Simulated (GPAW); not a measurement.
## A GW chain in GPAW: PdS2

Wanted: ground state, empty states, screening and self-energy for PdS2.

Main program and level: GPAW 26.7.0; LDA and many-body steps on it, plane waves.

Most raw output is cut from this account.

**1. The starting structure**

The cell holds 6 atoms: 2 Pd and 4 S. Cell: a = 5.460 Å, b = 5.541 Å, c = 12.100 Å, α = 90.0°, β = 90.0°, γ = 90.0°. It derives from PdS2. Vacuum lies along c.

**2. Ground state**

This step: GPAW 26.7.0; DFT, LDA, plane waves, PAW.

The ground-state density comes first.

Contents of run.py:

```python
import json
import numpy as np
from gpaw.mpi import world
from ase import Atoms
from gpaw import GPAW, PW, FermiDirac

atoms = Atoms(['Pd', 'Pd', 'S', 'S', 'S', 'S'],
    cell=[[5.4600000000, 0.0000000000, 0.0000000000],
      [0.0000000000, 5.5410000000, 0.0000000000],
      [0.0000000000, 0.0000000000, 12.1000000000]],
    scaled_positions=[[0.5000000000, 0.0000000000, 0.5000000000],
      [0.0000000000, 0.5000000000, 0.5000000000],
      [0.1070000000, 0.1120000000, 0.4533202479],
      [0.6070000000, 0.3880000000, 0.5466797521],
      [0.8930000000, 0.8880000000, 0.5466797521],
      [0.3930000000, 0.6120000000, 0.4533202479]],
    pbc=(True, True, False))
calc = GPAW(mode=PW(450),
    xc='LDA',
    kpts={'size': (6, 6, 1), 'gamma': True},
    occupations=FermiDirac(0.001),
    nbands=-9,
    convergence={'density': 1e-6, 'bands': -3},
    maxiter=100,
    txt='gs.txt')
atoms.calc = calc
res = {'energy': atoms.get_potential_energy(), 'forces': atoms.get_forces(), 'stress': atoms.get_stress()}
kpts = calc.get_ibz_k_points()
res['kpts'] = kpts
res['eigenvalues'] = [calc.get_eigenvalues(kpt=k) for k in range(len(kpts))]
res['n_electrons'] = calc.get_number_of_electrons()
calc.write('gs.gpw')

if world.rank == 0:
    with open('result.json', 'w') as f:
        json.dump(res, f, default=lambda x: x.tolist())
```

Run with:

```sh
mpirun -n 4 gpaw python run.py
```

It took 100 s on 4 MPI ranks of Arm Neoverse N1, shared host; peak memory 1.1 GiB.

This step gave:

```
total energy               : -30.43 eV
gap                        : 0.8128 eV
k of the valence top       : 0, 0, 0
k of the conduction bottom : 0.5, 0.5, 0
least direct gap           : 1.582 eV
```

The gap is indirect, with the least direct gap 0.77 eV higher.

**3. Bands along the symmetry lines**

Levels along a band path, at the cheap level, show where the edges lie and whether the meshes to come will hold them.

Contents of run.py:

```python
import json
import numpy as np
from gpaw.mpi import world
from gpaw import GPAW

path = [[0.000000, 0.000000, 0.000000],
    [0.062500, 0.000000, 0.000000],
    [0.125000, 0.000000, 0.000000],
    [0.187500, 0.000000, 0.000000],
    [0.250000, 0.000000, 0.000000],
    [0.312500, 0.000000, 0.000000],
    [0.375000, 0.000000, 0.000000],
    [0.437500, 0.000000, 0.000000],
    [0.500000, 0.000000, 0.000000],
    [0.500000, 0.062500, 0.000000],
    [0.500000, 0.125000, 0.000000],
    [0.500000, 0.187500, 0.000000],
    [0.500000, 0.250000, 0.000000],
    [0.500000, 0.312500, 0.000000],
    [0.500000, 0.375000, 0.000000],
    [0.500000, 0.437500, 0.000000],
    [0.500000, 0.500000, 0.000000],
    [0.437500, 0.500000, 0.000000],
    [0.375000, 0.500000, 0.000000],
    [0.312500, 0.500000, 0.000000],
    [0.250000, 0.500000, 0.000000],
    [0.187500, 0.500000, 0.000000],
    [0.125000, 0.500000, 0.000000],
    [0.062500, 0.500000, 0.000000],
    [0.000000, 0.500000, 0.000000],
    [0.000000, 0.437500, 0.000000],
    [0.000000, 0.375000, 0.000000],
    [0.000000, 0.312500, 0.000000],
    [0.000000, 0.250000, 0.000000],
    [0.000000, 0.187500, 0.000000],
    [0.000000, 0.125000, 0.000000],
    [0.000000, 0.062500, 0.000000],
    [0.000000, 0.000000, 0.000000]]
calc = GPAW('gs.gpw').fixed_density(kpts=path,
    symmetry='off',
    nbands=38,
    convergence={'bands': 34},
    txt='bands.txt')
res = {}
kpts = calc.get_ibz_k_points()
res['kpts'] = kpts
res['eigenvalues'] = [calc.get_eigenvalues(kpt=k) for k in range(len(kpts))]
res['n_electrons'] = calc.get_number_of_electrons()

if world.rank == 0:
    with open('result.json', 'w') as f:
        json.dump(res, f, default=lambda x: x.tolist())
```

Run with:

```sh
mpirun -n 4 gpaw python run.py
```

Wall time 2.5 min (4 MPI ranks); peak memory 1.2 GiB; 9.8 min of CPU time.

This step gave:

```
gap                        : 0.8128 eV
k of the valence top       : 0, 0, 0
k of the conduction bottom : 0.5, 0.5, 0
least direct gap           : 1.560 eV
```

The gap is 0.813 eV, as in the run before at this level.

The electronic bands at the labelled points (eV, zero at the top of the highest filled band):

| point | band 25 | band 26 | band 27 | band 28 | band 29 | band 30 | band 31 | band 32 |
| --- | --- | --- | --- | --- | --- | --- | --- | --- |
| Γ | -1.81 | -1.12 | -0.94 | 0.00 | 1.92 | 2.53 | 2.70 | 3.36 |
| halfway | -1.86 | -1.26 | -0.96 | -0.07 | 1.63 | 2.35 | 2.76 | 2.77 |
| X | -1.67 | -1.67 | -0.27 | -0.27 | 1.54 | 1.54 | 2.93 | 2.93 |
| halfway | -1.67 | -1.67 | -0.59 | -0.59 | 1.31 | 1.31 | 3.20 | 3.20 |
| S | -1.54 | -1.54 | -0.99 | -0.99 | 0.81 | 0.81 | 3.67 | 3.67 |
| halfway | -1.42 | -1.42 | -0.77 | -0.77 | 1.16 | 1.16 | 3.10 | 3.10 |
| Y | -1.52 | -1.52 | -0.38 | -0.38 | 1.56 | 1.56 | 2.57 | 2.57 |
| halfway | -1.82 | -1.24 | -0.98 | -0.13 | 1.69 | 2.03 | 2.58 | 3.19 |
| Γ | -1.81 | -1.12 | -0.94 | 0.00 | 1.92 | 2.53 | 2.70 | 3.36 |

**4. Empty states on the mesh, 4×4×1 mesh, 396 bands**

The sums over transitions need many empty states on a uniform mesh; this step solves for them.

Contents of run.py:

```python
import json
import numpy as np
from gpaw.mpi import world
from gpaw import GPAW

calc = GPAW('gs.gpw').fixed_density(kpts={'size': (4, 4, 1), 'gamma': True},
    nbands=462,
    convergence={'bands': 396},
    update_fermi_level=True,
    txt='nscf.txt')
calc.write('full.gpw', mode='all')
res = {}
kpts = calc.get_ibz_k_points()
res['kpts'] = kpts
res['eigenvalues'] = [calc.get_eigenvalues(kpt=k) for k in range(len(kpts))]
res['n_electrons'] = calc.get_number_of_electrons()

if world.rank == 0:
    with open('result.json', 'w') as f:
        json.dump(res, f, default=lambda x: x.tolist())
```

Run with:

```sh
mpirun -n 4 gpaw python run.py
```

Run time: 14 min. Hardware: 4 MPI ranks; peak memory 2 GiB.

This step gave:

| Quantity | Value |
| --- | --- |
| gap | 0.8128 eV |
| k of the valence top | 0, 0, 0 |
| k of the conduction bottom | 0.5, 0.5, 0 |
| least direct gap | 1.696 eV |
| k points computed | 10 |
| lowest point of the top converged band, above the valence top | 57.7792 eV |

On this mesh the gap is 0.813 eV.

**5. Screening and self-energy, 4×4×1 mesh, 179 bands, screening to 36 eV**

Now the one-shot GW correction: screening in the RPA, then the self-energy of the levels asked for.

This step: G0W0 on LDA, plane waves, PAW.

Contents of run.py:

```python
import json
import numpy as np
from gpaw.mpi import world
from gpaw.response.g0w0 import G0W0

gw = G0W0('full.gpw',
    filename='gw',
    kpts=[0, 4, 9],
    bands=(26, 30),
    ecut=36,
    nbands=179,
    truncation='2D',
    integrate_gamma='sphere',
    q0_correction=True,
    frequencies={'type': 'nonlinear', 'domega0': 0.15, 'omega2': 15.0},
    eta=0.1,
    nblocksmax=True)
gw.calculate()
res = {mode: {k: v for k, v in r.items() if k != 'sigma_eskwn'}
       for mode, r in gw.all_results.items()}

if world.rank == 0:
    with open('result.json', 'w') as f:
        json.dump(res, f, default=lambda x: x.tolist())
```

Run with:

```sh
mpirun -n 4 gpaw python run.py
```

Wall time 5.2 min (4 MPI ranks); peak memory 2.4 GiB; 21 min of CPU time.

This step gave:

- G0W0 gap on the points computed: 2.427 eV
- least direct G0W0 gap on the computed points: 3.143 eV
- Z at the valence top: 0.6974
- Z at the conduction bottom: 0.7236
- starting gap on the mesh: 0.8128 eV
- k of the valence top: 0, 0, 0
- k of the conduction bottom: 0.5, 0.5, 0

The gap on the mesh goes from 0.81 eV to 2.43 eV, a correction of +1.61 eV.

Limits: finite bands, cutoff and mesh; no spin polarisation; d states lean on the start; no spin-orbit coupling. v1 is the top filled band, c1 the lowest empty one. The levels before and after the correction (eV, zero at the valence-band top of each column):

|  | conduction bottom | valence top |
| --- | --- | --- |
| Kohn-Sham | 0.81 | 0.00 |
| G0W0 | 2.43 | 0.00 |

|  | level | energy (eV) |
| --- | --- | --- |
| Kohn-Sham | Γ v2 | -0.939 |
| Kohn-Sham | Γ v1 | 0.000 |
| Kohn-Sham | Γ c1 | 1.922 |
| Kohn-Sham | Γ c2 | 2.529 |
| Kohn-Sham | (0.5 0.5 0) v2-v1 | -0.991 |
| Kohn-Sham | (0.5 0.5 0) c1-c2 | 0.813 |
| G0W0 | Γ v2 | -0.813 |
| G0W0 | Γ v1 | 0.000 |
| G0W0 | Γ c1 | 3.382 |
| G0W0 | Γ c2 | 3.999 |
| G0W0 | (0.5 0.5 0) v2-v1 | -1.008 |
| G0W0 | (0.5 0.5 0) c1-c2 | 2.427 |

**6. Where the time went**

Times are wall times on 4 MPI ranks of Arm Neoverse N1, shared host, good to a factor of about two.

| step | time | share | memory (GiB) |
| --- | --- | --- | --- |
| ground state | 100 s | 7 % | 1.1 |
| bands along the symmetry lines | 2.5 min | 10 % | 1.2 |
| empty states on the mesh | 14 min | 60 % | 2.0 |
| screening and self-energy | 5.2 min | 22 % | 2.4 |

**7. Results**

```
LDA gap              : 0.81 eV, indirect
G0W0 gap on the mesh : 2.43 eV
GW settings          : 4×4×1 mesh, 179 bands, screening to 36 eV, full frequency, Hilbert transform
known limits         : not at the basis limit; no spin polarisation; d states lean on the start; no spin-orbit coupling
```

What this shows: G0W0 moves the gap on the mesh from 0.81 eV to 2.43 eV (+1.61 eV), with Z of 0.70 and 0.72 at the edges. Only 3 of the mesh's irreducible points were corrected, so a valley elsewhere could overtake. The dearest step here is «empty states on the mesh». Bands and cutoff are finite, so the gap is not at the basis limit. The miss can reach some tenths of an eV and take either sign; the mesh is an error of its own. These stock PAW sets were not made for GW. In the G0W0 run levels were corrected at 3 k points alone, so a gap called «on the mesh» is the least over those, and an edge elsewhere would be missed. Mesh or cutoff lie under what a gap needs, so these runs test behaviour and cost; their gaps are not to be quoted. The runs have no spin polarisation. For a closed low-spin shell that is the natural state; where a d or f shell is open it is a constraint, and the gap is then not the crystal's own. With d states at the gap, one-shot GW leans hard on its start. The many-body steps are scalar-relativistic: spin-orbit coupling is not in them.

[Paths, hosts, dates, memory and timing lines, banners, echoed tables and standing remarks are left out of the program output.]

[Logs are printed without paths, hosts, clocks, repeated set-up lines and the standing remarks that a program may print on its own settings, such as how far it seeks lower states.]

[Runs of the session that timed out or met a known fault of the program may be left out.]

[Hosts, paths, dates, database ids (printed as entryN), source tags and the programs' standing remarks are cut or masked in the printed files.]
